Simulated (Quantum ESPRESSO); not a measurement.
# Monolayer GeS, strain +3 %: surface electronic structure, part 5 of 6

Aim: the bands that angle-resolved photoemission would see on monolayer GeS, strain +3 %, and the vacuum level.

Quantum ESPRESSO 7.5; DFT, PBEsol, plane waves, ultrasoft GBRV pseudopotentials, scalar-relativistic.

So far, gap on the k-mesh (eV): step 3 (relaxing the atoms) 1.83; step 4 (self-consistent run) 1.78.

### Step 6. Projected DOS and spectra (continued)

Maxima picked by a test of local sharpness, so broad peaks and shoulders can be missing; peaks within 0.45 eV of a curve's cut are left out. Valence peaks, by row:

| photon energy (eV) | binding energy (eV) | height (% of the maximum within 13 eV) | main shell | its share (%) |
| --- | --- | --- | --- | --- |
| 21.2 | 7.721 | 25.63 | S 3p | 92.33 |
| 21.2 | 3.471 | 93.42 | S 3p | 76.59 |
| 21.2 | 2.321 | 100 | S 3p | 83.75 |
| 21.2 | 0.8714 | 86.62 | S 3p | 74.01 |
| 40.8 | 12.37 | 68.25 | S 3s | 87.4 |
| 40.8 | 7.721 | 52.52 | S 3p | 46.09 |
| 40.8 | 3.471 | 91.64 | S 3p | 79.81 |
| 40.8 | 2.321 | 100 | S 3p | 85.62 |
| 40.8 | 0.8714 | 92.01 | S 3p | 71.23 |
| 1254 | 12.37 | 100 | S 3s | 82.41 |
| 1254 | 7.721 | 79.18 | Ge 4s | 66.88 |
| 1254 | 3.521 | 72.03 | S 3p | 55.62 |
| 1254 | 2.371 | 71.65 | S 3p | 65.09 |
| 1254 | 0.8714 | 88.94 | S 3p | 40.48 |
| 1487 | 12.37 | 100 | S 3s | 83.03 |
| 1487 | 7.721 | 80.66 | Ge 4s | 69.91 |
| 1487 | 3.521 | 67.29 | S 3p | 52.45 |
| 1487 | 2.371 | 66.06 | S 3p | 62.19 |
| 1487 | 0.8714 | 86.19 | S 3p | 36.8 |
| 5950 | 12.37 | 90.09 | S 3s | 84 |
| 5950 | 7.771 | 100 | Ge 4s | 87.49 |
| 5950 | 3.521 | 37.51 | Ge 4p | 39.43 |
| 5950 | 2.421 | 32.8 | S 3p | 34.92 |
| 5950 | 0.8714 | 72.09 | Ge 4s | 63.96 |

The intensity has structure finer than the step of the table below, so its rows give means over 1 eV, whole bins alone (the curve runs from -24.4 to 1.45 eV). Peaks (eV: height): Ge K-beta valence -12.6: 26.9, -3.1: 100.0; Ge K-beta valence, E along x -12.5: 29.7, -3.3: 108; Ge K-beta valence, E along y -12.6: 24.9, -3.0: 99.1; Ge K-beta valence, E along z -12.6: 26.3, -0.8: 131; Ge L3-N1 -7.7: 99.8, -0.8: 51.4.

Shapes are the site's partial DOS without matrix elements, which overweights lines from ligand s bands. Table of intensity by emission energy less the core level's binding energy, zero at the valence-band maximum; means over each step; 7 of 10 lines; values in % of the unpolarised maximum:

| emission energy less the core level's binding energy (eV) | Ge K-beta valence | Ge K-beta valence, E along x | Ge K-beta valence, E along y | Ge K-beta valence, E along z | Ge L3-N1 | S K-beta | S K-beta, E along x |
| --- | --- | --- | --- | --- | --- | --- | --- |
| -23 | 0.998 | 0.994 | 0.960 | 1.04 | 0.381 | 0.204 | 0.202 |
| -22 | 1.15 | 1.14 | 1.10 | 1.19 | 0.444 | 0.193 | 0.192 |
| -21 | 1.35 | 1.35 | 1.29 | 1.40 | 0.528 | 0.206 | 0.206 |
| -20 | 1.63 | 1.63 | 1.56 | 1.69 | 0.642 | 0.231 | 0.230 |
| -19 | 2.02 | 2.04 | 1.93 | 2.10 | 0.804 | 0.265 | 0.264 |
| -18 | 2.62 | 2.65 | 2.49 | 2.73 | 1.05 | 0.310 | 0.309 |
| -17 | 3.62 | 3.65 | 3.41 | 3.79 | 1.47 | 0.374 | 0.371 |
| -16 | 5.46 | 5.48 | 5.11 | 5.78 | 2.33 | 0.475 | 0.466 |
| -15 | 9.33 | 9.31 | 8.67 | 10.00 | 4.74 | 0.682 | 0.648 |
| -14 | 17.0 | 17.3 | 15.9 | 17.9 | 11.8 | 1.28 | 1.16 |
| -13 | 25.3 | 27.2 | 23.5 | 25.2 | 16.7 | 1.99 | 1.87 |
| -12 | 23.7 | 26.6 | 21.6 | 22.9 | 12.0 | 1.78 | 1.71 |
| -11 | 15.0 | 16.7 | 13.8 | 14.5 | 7.74 | 1.69 | 1.74 |
| -10 | 10.8 | 11.7 | 10.4 | 10.3 | 10.5 | 2.60 | 2.79 |
| -9 | 11.1 | 11.8 | 11.2 | 10.3 | 27.5 | 6.51 | 7.32 |
| -8 | 14.7 | 15.7 | 15.2 | 13.2 | 83.4 | 22.0 | 24.3 |
| -7 | 18.8 | 20.0 | 19.6 | 16.8 | 71.2 | 20.4 | 21.9 |
| -6 | 26.3 | 28.6 | 27.8 | 22.6 | 36.5 | 14.2 | 14.2 |
| -5 | 48.2 | 55.0 | 51.0 | 38.5 | 20.5 | 22.7 | 25.2 |
| -4 | 84.0 | 94.7 | 85.1 | 72.3 | 17.6 | 65.1 | 71.2 |
| -3 | 98.7 | 104 | 98.3 | 93.3 | 16.5 | 89.4 | 84.7 |
| -2 | 90.4 | 78.8 | 91.6 | 101 | 18.4 | 85.4 | 81.6 |
| -1 | 84.3 | 44.8 | 82.5 | 126 | 44.3 | 71.0 | 64.7 |
| 0 | 55.4 | 23.2 | 50.5 | 92.5 | 25.6 | 35.4 | 22.0 |

Recipe: projected DOS times atomic cross section and asymmetry factor (unpolarised light, 45° from the beam), occupied states only, a Lorentzian width of 0.05 eV growing by 0.05 eV per eV of binding energy, and a resolution of 0.45 eV. Each atom is damped by exp[−depth/(λ cos θ)], θ = 0° from the normal, λ from the universal curve. Curves are cut 10 eV under the photon energy, above any shell that the free atom's threshold puts out of reach, or at the lower edge of the window: 11.2 eV at 21.2 eV, 24.5 eV at 40.8 eV, 24.5 eV at 1253.6 eV, 24.5 eV at 1486.7 eV and 24.5 eV at 5950 eV. Matrix elements of the solid and inelastic losses aren't modelled, nor non-dipole terms, which matter above 3 keV.

Share of each shell in the spectrum's area (%), by photon energy:

```
shell  21.2 eV  40.8 eV  1253.6 eV  1486.7 eV  5950 eV
Ge 3d      0.0     48.2       77.4       74.2     33.2
Ge 4s      0.1      5.2        5.6        6.9     31.0
Ge 4p     20.0      5.1        3.2        3.8      7.6
 S 3s      0.0     13.0        7.3        8.6     22.7
 S 3p     79.9     28.5        6.4        6.6      5.4
```

### Step 7. Bands by layer

The bands are solved at chosen points on the fixed potential, and their plane-wave coefficients give each state's share by layer.

Contents of bands.in:

```
&control
  calculation = 'bands'
  prefix = 'pes'
  outdir = './tmp'
  pseudo_dir = './pp'
  verbosity = 'high'
/
&system
  ibrav = 0
  nat = 4
  ntyp = 2
  ecutwfc = 40.0
  ecutrho = 200.0
  occupations = 'smearing'
  nbnd = 28
  smearing = 'fd'
  degauss = 0.00147
/
&electrons
  conv_thr = 2.4e-08
  mixing_beta = 0.3
  electron_maxstep = 120
  mixing_mode = 'local-TF'
  diago_full_acc = .true.
/
ATOMIC_SPECIES
Ge 72.6300 ge_pbesol_v1.4.uspp.F.UPF
S 32.0600 s_pbesol_v1.4.uspp.F.UPF
CELL_PARAMETERS angstrom
 3.755380140 0.000000000 0.000000000
 0.000000000 4.427968730 0.000000000
 0.000000000 0.000000000 17.681039480
ATOMIC_POSITIONS crystal
Ge 0.750000000 0.630826220 0.571043670
S 0.250000000 0.994573780 0.559044870
S 0.750000000 0.494573780 0.440955130
Ge 0.250000000 0.130826220 0.428956330
K_POINTS crystal
48
 0.50000000 0.00000000 0.00000000 1
 0.45833333 0.00000000 0.00000000 1
 0.41666667 0.00000000 0.00000000 1
 0.37500000 0.00000000 0.00000000 1
 0.33333333 0.00000000 0.00000000 1
 0.29166667 0.00000000 0.00000000 1
 ! [... 40 more points ...]
 0.50000000 0.08333333 0.00000000 1
 0.50000000 0.04166667 0.00000000 1
```

Command:

```sh
$ OMP_NUM_THREADS=1 mpirun -n 4 pw.x -nk 4 -in bands.in > bands.out
```

The program printed:

```text
[banner, memory and clock lines left out]
Program PWSCF v.7.5 starts

          URL

     Atomic positions and unit cell read from directory:
     ./tmp/pes.save/

     Message from routine setup:
     using ibrav=0 with symmetry is DISCOURAGED, use correct ibrav instead

     G-vector sticks info

     bravais-lattice index     =            0
     lattice parameter (alat)  =       7.0966  a.u.
     unit-cell volume          =    1984.0967 (a.u.)^3
     number of atoms/cell      =            4
     number of atomic types    =            2
     number of electrons       =        40.00
     number of Kohn-Sham states=           28
     kinetic-energy cutoff     =      40.0000  Ry
     charge density cutoff     =     200.0000  Ry
     Exchange-correlation= SLA  PW   PSX  PSC
                           (   1   4  10   8   0   0   0)

     celldm(1)=   7.096640  celldm(2)=   0.000000  celldm(3)=   0.000000
     celldm(4)=   0.000000  celldm(5)=   0.000000  celldm(6)=   0.000000

     crystal axes: (cart. coord. in units of alat)
               a(1) = (   1.000000   0.000000   0.000000 )
               a(2) = (   0.000000   1.179100   0.000000 )
               a(3) = (   0.000000   0.000000   4.708189 )

     reciprocal axes: (cart. coord. in units 2 pi/alat)
               b(1) = (  1.000000  0.000000  0.000000 )
               b(2) = (  0.000000  0.848104  0.000000 )
               b(3) = (  0.000000  0.000000  0.212396 )

     PseudoPot. # 1 for Ge read from file:
     ./pp/ge_pbesol_v1.4.uspp.F.UPF
     Pseudo is Ultrasoft + core correction, Zval = 14.0
     Generated by new atomic code, or converted to UPF format
     Using radial grid of  873 points,  6 beta functions with:
                l(1) =   0
                l(2) =   0
                l(3) =   1
                l(4) =   1
                l(5) =   2
                l(6) =   2
     Q(r) pseudized with  8 coefficients,  rinner =    1.400   1.400   1.400
                                                       1.400   1.400

     PseudoPot. # 2 for S  read from file:
     ./pp/s_pbesol_v1.4.uspp.F.UPF
     Pseudo is Ultrasoft + core correction, Zval =  6.0
     Generated by new atomic code, or converted to UPF format
     Using radial grid of  907 points,  6 beta functions with:
                l(1) =   0
                l(2) =   0
                l(3) =   1
                l(4) =   1
                l(5) =   2
                l(6) =   2
     Q(r) pseudized with  8 coefficients,  rinner =    1.300   1.300   1.300
                                                       1.300   1.300

     atomic species   valence    mass     pseudopotential
     Ge               14.00    72.63000     Ge( 1.00)
     S                 6.00    32.06000     S ( 1.00)

      4 Sym. Ops. (no inversion) found ( 3 have fractional translation)

                                    s                        frac. trans.

      isym =  1     identity

 cryst.   s( 1) = (     1          0          0      )
                  (     0          1          0      )
                  (     0          0          1      )

 cart.    s( 1) = (  1.0000000  0.0000000  0.0000000 )
                  (  0.0000000  1.0000000  0.0000000 )
                  (  0.0000000  0.0000000  1.0000000 )

      isym =  2     180 deg rotation - cart. axis [0,1,0]

 cryst.   s( 2) = (    -1          0          0      )    f =(  0.0000000 )
                  (     0          1          0      )       (  0.5000000 )
                  (     0          0         -1      )       (  0.0000000 )

 cart.    s( 2) = ( -1.0000000  0.0000000  0.0000000 )    f =(  0.0000000 )
                  (  0.0000000  1.0000000  0.0000000 )       (  0.5895500 )
                  (  0.0000000  0.0000000 -1.0000000 )       (  0.0000000 )

      isym =  3     inv. 180 deg rotation - cart. axis [0,0,1]

 cryst.   s( 3) = (     1          0          0      )    f =(  0.5000000 )
                  (     0          1          0      )       (  0.5000000 )
                  (     0          0         -1      )       (  0.0000000 )

 cart.    s( 3) = (  1.0000000  0.0000000  0.0000000 )    f =(  0.5000000 )
                  (  0.0000000  1.0000000  0.0000000 )       (  0.5895500 )
                  (  0.0000000  0.0000000 -1.0000000 )       (  0.0000000 )

      isym =  4     inv. 180 deg rotation - cart. axis [1,0,0]

 cryst.   s( 4) = (    -1          0          0      )    f =(  0.5000000 )
                  (     0          1          0      )       (  0.0000000 )
                  (     0          0          1      )       (  0.0000000 )

 cart.    s( 4) = ( -1.0000000  0.0000000  0.0000000 )    f =(  0.5000000 )
                  (  0.0000000  1.0000000  0.0000000 )       (  0.0000000 )
                  (  0.0000000  0.0000000  1.0000000 )       (  0.0000000 )

   Cartesian axes

     site n.     atom                  positions (alat units)
         1        Ge     tau(   1) = (   0.7500000   0.7438072   2.6885815  )
         2        S      tau(   2) = (   0.2500000   1.1727019   2.6320889  )
         3        S      tau(   3) = (   0.7500000   0.5831519   2.0761001  )
         4        Ge     tau(   4) = (   0.2500000   0.1542572   2.0196075  )

   Crystallographic axes

     site n.     atom                  positions (cryst. coord.)
         1        Ge     tau(   1) = (  0.7500000  0.6308262  0.5710437  )
         2        S      tau(   2) = (  0.2500000  0.9945738  0.5590449  )
         3        S      tau(   3) = (  0.7500000  0.4945738  0.4409551  )
         4        Ge     tau(   4) = (  0.2500000  0.1308262  0.4289563  )

     number of k points=    48  Fermi-Dirac smearing, width (Ry)=  0.0015
                       cart. coord. in units 2pi/alat
        k(    1) = (   0.5000000   0.0000000   0.0000000), wk =   0.0416667
        k(    2) = (   0.4583333   0.0000000   0.0000000), wk =   0.0416667
        k(    3) = (   0.4166667   0.0000000   0.0000000), wk =   0.0416667
        k(    4) = (   0.3750000   0.0000000   0.0000000), wk =   0.0416667
        k(    5) = (   0.3333333   0.0000000   0.0000000), wk =   0.0416667
        k(    6) = (   0.2916667   0.0000000   0.0000000), wk =   0.0416667
        k(    7) = (   0.2500000   0.0000000   0.0000000), wk =   0.0416667
        k(    8) = (   0.2083333   0.0000000   0.0000000), wk =   0.0416667
        k(    9) = (   0.1666667   0.0000000   0.0000000), wk =   0.0416667
        k(   10) = (   0.1250000   0.0000000   0.0000000), wk =   0.0416667
        k(   11) = (   0.0833333   0.0000000   0.0000000), wk =   0.0416667
        k(   12) = (   0.0416667   0.0000000   0.0000000), wk =   0.0416667
        k(   13) = (   0.0000000   0.0000000   0.0000000), wk =   0.0416667
        k(   14) = (   0.0000000   0.0353377   0.0000000), wk =   0.0416667
        k(   15) = (   0.0000000   0.0706754   0.0000000), wk =   0.0416667
        k(   16) = (   0.0000000   0.1060131   0.0000000), wk =   0.0416667
[...]
cryst. coord.
[...]
k(   41) = (   0.5000000   0.3333333   0.0000000), wk =   0.0416667
        k(   42) = (   0.5000000   0.2916667   0.0000000), wk =   0.0416667
        k(   43) = (   0.5000000   0.2500000   0.0000000), wk =   0.0416667
        k(   44) = (   0.5000000   0.2083333   0.0000000), wk =   0.0416667
        k(   45) = (   0.5000000   0.1666667   0.0000000), wk =   0.0416667
        k(   46) = (   0.5000000   0.1250000   0.0000000), wk =   0.0416667
        k(   47) = (   0.5000000   0.0833333   0.0000000), wk =   0.0416667
        k(   48) = (   0.5000000   0.0416667   0.0000000), wk =   0.0416667

     Dense  grid:    94701 G-vectors     FFT dimensions: (  32,  40, 160)

     Smooth grid:    67803 G-vectors     FFT dimensions: (  30,  36, 135)

     Dynamical RAM for                 wfc:       3.62 MB

     Dynamical RAM for     wfc (w. buffer):       3.62 MB

     Dynamical RAM for           str. fact:       2.89 MB

     Dynamical RAM for           local pot:       0.00 MB

     Dynamical RAM for          nlocal pot:       9.31 MB

     Dynamical RAM for                qrad:       2.27 MB

     Dynamical RAM for          rho,v,vnew:       9.02 MB

     Dynamical RAM for           G-vectors:       5.94 MB

     Dynamical RAM for          h,s,v(r/c):       0.14 MB

     Dynamical RAM for          <psi|beta>:       0.03 MB

     Dynamical RAM for                 psi:       7.24 MB

     Dynamical RAM for                hpsi:       7.24 MB

     Dynamical RAM for                spsi:       7.24 MB

     Dynamical RAM for      wfcinit/wfcrot:       7.26 MB

     Dynamical RAM for           addusdens:      69.00 MB

     The potential is recalculated from file :
     ./tmp/pes.save/charge-density

     negative rho (up, down):  6.536E-05 0.000E+00
     Starting wfcs are   26 randomized atomic wfcs +    2 random wfcs

     Band Structure Calculation
     Davidson diagonalization with overlap

     Computing kpt #:     1  of    12 on this pool

     Computing kpt #:     2  of    12 on this pool

     Computing kpt #:     3  of    12 on this pool

     Computing kpt #:     4  of    12 on this pool

     Computing kpt #:     5  of    12 on this pool

     Computing kpt #:     6  of    12 on this pool

     Computing kpt #:     7  of    12 on this pool

     Computing kpt #:     8  of    12 on this pool

     Computing kpt #:     9  of    12 on this pool

     Computing kpt #:    10  of    12 on this pool

     Computing kpt #:    11  of    12 on this pool

     Computing kpt #:    12  of    12 on this pool

     ethr =  6.00E-11,  avg # of iterations = 39.8

     End of band structure calculation

          k = 0.5000 0.0000 0.0000 (  8522 PWs)   bands (ev):

   -25.8258 -25.8258 -25.8088 -25.8088 -25.7860 -25.7860 -25.7733 -25.7733
   -25.7571 -25.7571 -14.2133 -14.2133  -9.5421  -9.5421  -4.9560  -4.9560
    -3.8814  -3.8814  -2.7022  -2.7022   0.3066   0.3066   1.2068   1.2068
     2.3626   2.3626   5.2384   5.2384

          k = 0.4583 0.0000 0.0000 (  8522 PWs)   bands (ev):

   -25.8258 -25.8257 -25.8093 -25.8087 -25.7867 -25.7854 -25.7735 -25.7729
   -25.7575 -25.7568 -14.3862 -14.0581  -9.7169  -9.3157  -5.0133  -4.9478
    -3.9459  -3.8281  -2.6836  -2.6826   0.1724   0.4884   1.0608   1.4374
     2.0814   2.6531   5.0175   5.2791

          k = 0.4167 0.0000 0.0000 (  8532 PWs)   bands (ev):

   -25.8255 -25.8253 -25.8100 -25.8088 -25.7873 -25.7848 -25.7736 -25.7724
   -25.7580 -25.7566 -14.5680 -13.9295  -9.8336  -9.0461  -5.0987  -4.9945
    -4.0358  -3.7759  -2.6470  -2.6149   0.0889   0.7107   1.0186   1.7031
     1.8493   2.9380   4.7388   5.1189

          k = 0.3750 0.0000 0.0000 (  8518 PWs)   bands (ev):

   -25.8251 -25.8248 -25.8109 -25.8093 -25.7880 -25.7843 -25.7737 -25.7719
   -25.7586 -25.7565 -14.7505 -13.8342  -9.8895  -8.7427  -5.1887  -5.0846
    -4.1526  -3.7288  -2.6117  -2.5058   0.0657   0.9466   1.0831   1.5827
     2.0909   3.1961   4.4700   4.8807

          k = 0.3333 0.0000 0.0000 (  8494 PWs)   bands (ev):

   -25.8245 -25.8242 -25.8121 -25.8099 -25.7886 -25.7838 -25.7736 -25.7712
   -25.7593 -25.7565 -14.9271 -13.7746  -9.8880  -8.4159  -5.2644  -5.1995
    -4.2869  -3.6950  -2.5927  -2.3720   0.1181   1.0758   1.2380   1.5200
     2.4494   3.3905   4.2521   4.6335

          k = 0.2917 0.0000 0.0000 (  8466 PWs)   bands (ev):

   -25.8238 -25.8235 -25.8132 -25.8108 -25.7893 -25.7833 -25.7735 -25.7705
[...]
2.8031   3.4621   4.1276   4.4006

          k = 0.2500 0.0000 0.0000 (  8468 PWs)   bands (ev):

[...]
3.1042   3.3970   4.0853   4.1907

          k = 0.2083 0.0000 0.0000 (  8460 PWs)   bands (ev):

[...]
3.2717   3.3325   4.0085   4.0416

          k = 0.1667 0.0000 0.0000 (  8476 PWs)   bands (ev):

[...]
3.1423   3.5719   3.8580   3.9701

          k = 0.1250 0.0000 0.0000 (  8487 PWs)   bands (ev):

[...]
3.0294   3.7400   3.8565   3.8913

          k = 0.0833 0.0000 0.0000 (  8493 PWs)   bands (ev):

[...]
2.9415   3.6556   3.8221   4.1306

          k = 0.0417 0.0000 0.0000 (  8489 PWs)   bands (ev):

[...]
2.8828   3.6047   3.7722   4.3309

          k = 0.0000 0.0000 0.0000 (  8477 PWs)   bands (ev):

[...]
2.8600   3.5877   3.7529   4.4051

          k = 0.0000 0.0353 0.0000 (  8469 PWs)   bands (ev):

[...]
2.8722   3.6009   3.7611   4.3558

          k = 0.0000 0.0707 0.0000 (  8469 PWs)   bands (ev):

[...]
2.9083   3.6404   3.7843   4.2174

          k = 0.0000 0.1060 0.0000 (  8465 PWs)   bands (ev):

[...]
2.9667   3.7058   3.8170   4.0118

[...]
k = 0.5000 0.2827 0.0000 (  8478 PWs)   bands (ev):

[...]
3.9856   3.9856   5.0329   5.0329

          k = 0.5000 0.2474 0.0000 (  8498 PWs)   bands (ev):

[...]
3.6357   3.6357   5.0065   5.0065

          k = 0.5000 0.2120 0.0000 (  8502 PWs)   bands (ev):

[...]
3.2328   3.2328   5.0217   5.0217

          k = 0.5000 0.1767 0.0000 (  8524 PWs)   bands (ev):

[...]
2.8055   2.8055   5.0667   5.0667

          k = 0.5000 0.1414 0.0000 (  8532 PWs)   bands (ev):

[...]
2.3926   2.3926   5.1249   5.1249

          k = 0.5000 0.1060 0.0000 (  8524 PWs)   bands (ev):

[...]
-25.7570 -25.7570 -14.1874 -14.1874  -9.5127  -9.5127  -5.1793  -5.1793
    -4.1053  -4.1053  -2.6289  -2.6289   0.3013   0.3013   1.9649   1.9649
     2.3786   2.3786   5.1784   5.1784

          k = 0.5000 0.0707 0.0000 (  8526 PWs)   bands (ev):

   -25.8259 -25.8259 -25.8088 -25.8088 -25.7860 -25.7860 -25.7732 -25.7732
   -25.7571 -25.7571 -14.2015 -14.2015  -9.5286  -9.5286  -5.0613  -5.0613
    -3.9943  -3.9943  -2.6495  -2.6495   0.2508   0.2508   1.5988   1.5988
     2.3704   2.3704   5.2148   5.2148

          k = 0.5000 0.0353 0.0000 (  8534 PWs)   bands (ev):

   -25.8258 -25.8258 -25.8088 -25.8088 -25.7860 -25.7860 -25.7732 -25.7732
   -25.7571 -25.7571 -14.2103 -14.2103  -9.5387  -9.5387  -4.9833  -4.9833
    -3.9127  -3.9127  -2.6845  -2.6845   0.2775   0.2775   1.3198   1.3198
     2.3646   2.3646   5.2332   5.2332

     XML data file, pseudopotentials, collected wavefunctions

                                        0.00s GPU  (     557 calls)
```

Run time: 36 s. Hardware: 4 MPI ranks of Arm Neoverse V2, shared host; 2.4 min of CPU time.

A(k,E), total over k along the path and E. Zero: valence-band maximum.

Values in eV⁻¹, 12 rows by 16 columns, each cell a mean:
```
0.1 1.1 3.0 2.4 2.1 3.3 2.0 0.2 0.1 0.8 1.0 0.2 0.2 1.9 0.2 0.1
1.4 0.8 0.6 1.6 1.8 1.0 0.9 2.0 2.3 2.6 2.1 2.4 1.9 1.9 3.5 2.0
1.9 2.1 1.9 1.6 1.0 1.4 1.9 1.9 1.5 1.5 1.8 1.5 1.9 1.7 0.5 1.7
2.1 1.4 1.7 1.4 1.7 1.8 1.8 1.7 2.0 0.6 0.0 0.0 0.0 0.3 2.0 2.0
0.1 0.1 0.1 0.1 0.1 0.1 0.1 0.1 0.1 0.0 0.0 0.0 0.0 0.0 0.1 0.1
0.1 0.1 0.6 0.9 0.9 0.4 0.6 0.6 0.2 0.1 0.0 0.0 0.0 0.0 0.1 0.1
1.8 1.7 1.3 0.8 0.9 1.5 1.4 1.3 1.7 1.8 1.9 2.0 2.1 1.8 2.0 1.9
1.8 1.0 1.1 1.2 1.1 1.1 1.5 2.3 1.8 1.0 0.2 0.1 0.1 0.1 0.3 2.0
1.7 1.1 1.0 1.4 1.6 2.0 2.2 1.8 1.9 1.2 2.0 1.0 0.7 1.9 2.1 1.7
0.5 1.6 1.8 1.6 1.3 1.0 0.2 0.0 0.1 1.4 1.5 2.4 2.9 2.1 1.8 0.5
0.0 0.0 0.2 1.0 0.9 0.2 0.0 0.0 0.0 0.0 0.7 0.5 0.2 0.1 0.0 0.0
0.0 0.3 0.7 0.0 0.1 0.9 0.3 0.0 0.0 0.0 0.0 0.0 0.0 0.0 0.0 0.0
```
Columns: k along the path (Å⁻¹) from 0 to 3.09 (not evenly spaced); rows upwards: E (eV) from -6.35 to 5.70.

(Continued in part 6 of 6.)

[Logs are printed without paths, hosts, clocks, repeated set-up lines and the standing remarks that a program may print on its own settings, such as how far it seeks lower states.]

[Hosts, paths, dates, database ids (printed as entryN), source tags and the programs' standing remarks are cut or masked in the printed files.]

[Maps of the electrostatic potential energy from the unnamed code leave out the sawtooth potential of an applied field or a dipole correction, so their vacuum need not be flat; work functions include it.]
